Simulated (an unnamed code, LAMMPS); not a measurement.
# Settings and their price: amorphous 64SiO2-25Y2O3-11Al2O3 (mol %) (164 atoms)

Density of this cell: 3.34 g/cm³. The cell holds 164 atoms: 28 Si, 22 Y, 10 Al and 104 O. Its edges and angles: a = 13.250 Å, b = 13.250 Å, c = 13.250 Å, α = 90.0°, β = 90.0°, γ = 90.0°. 164 atoms (28 Si, 22 Er, 10 Al, 104 O) placed at random at 4.5 g/cm³, melted at 5000 K for 10 ps at fixed volume with the Morse and Coulomb pair potential with partial charges (Pedone, Malavasi, Menziani, Cormack and Segre, J. Phys. Chem. B 110, 11780 (2006)). Quenched from 5000 K to 300 K at 300 K/ps and fixed volume, held 10 ps at zero pressure, then minimised at fixed cell. Then Er was replaced by Y and the cell scaled by 1.01 (the potential has no terms for the new elements, so the cell is a start for a DFT relaxation).

Geometry: as built.

Reference run: Kohn-Sham DFT, PBE, PAW (set soft_2), plane waves (unnamed code), cutoff 420 eV, Γ point, fixed occupations.

| Item | Value |
| --- | --- |
| r.m.s. force component | 0.75 eV/Å |
| pressure | 0.3781 GPa |
| gap (highest filled to lowest empty level) | 2.798 eV |
| SCF cycles | 10 |
| time | 97 s on 4 threads of Arm Neoverse V1, shared host |

Q: Estimate how much each variant changes the results, and its time and memory.
- functional HSE06
- functional r2SCAN (500 eV)
- functional LDA
- functional PBEsol

Differences are against the plane-wave reference (Kohn-Sham DFT, PBE, PAW (set soft_2), plane waves), whose r.m.s. force component is 0.750 eV/Å. Times are for 4 threads of Arm Neoverse V1, shared host. The reference's time includes grids, which some other runs skip.

```
                       run  Δ force, r.m.s. (meV/Å)  share of r.m.s. force (%)  Δ pressure (GPa)  Δ gap (eV)  cycles     time  host memory (GiB)
                 reference                        -                          -                 -           -      10     97 s                3.9
          functional HSE06                      175                       23.4             -4.22        1.47      19   32 min                 11
functional r2SCAN (500 eV)                      154                       20.5             -3.93       0.439      10  3.1 min                7.4
            functional LDA                      147                       19.6             -7.24      -0.177      11     97 s                3.7
         functional PBEsol                     52.0                       6.94             -3.28     -0.0529      11  1.7 min                3.9
```

Among the changes of functional, dispersion, potentials or spin set against this reference, functional HSE06 moves the forces most, by 175 meV/Å r.m.s. (23 %). The gap changes by +1.47 eV with HSE06. 

[Logs are printed without paths, hosts, clocks, repeated set-up lines and the standing remarks that a program may print on its own settings, such as how far it seeks lower states.]

[Hosts, paths, dates, database ids (printed as entryN), source tags and the programs' standing remarks are cut or masked in the printed files.]
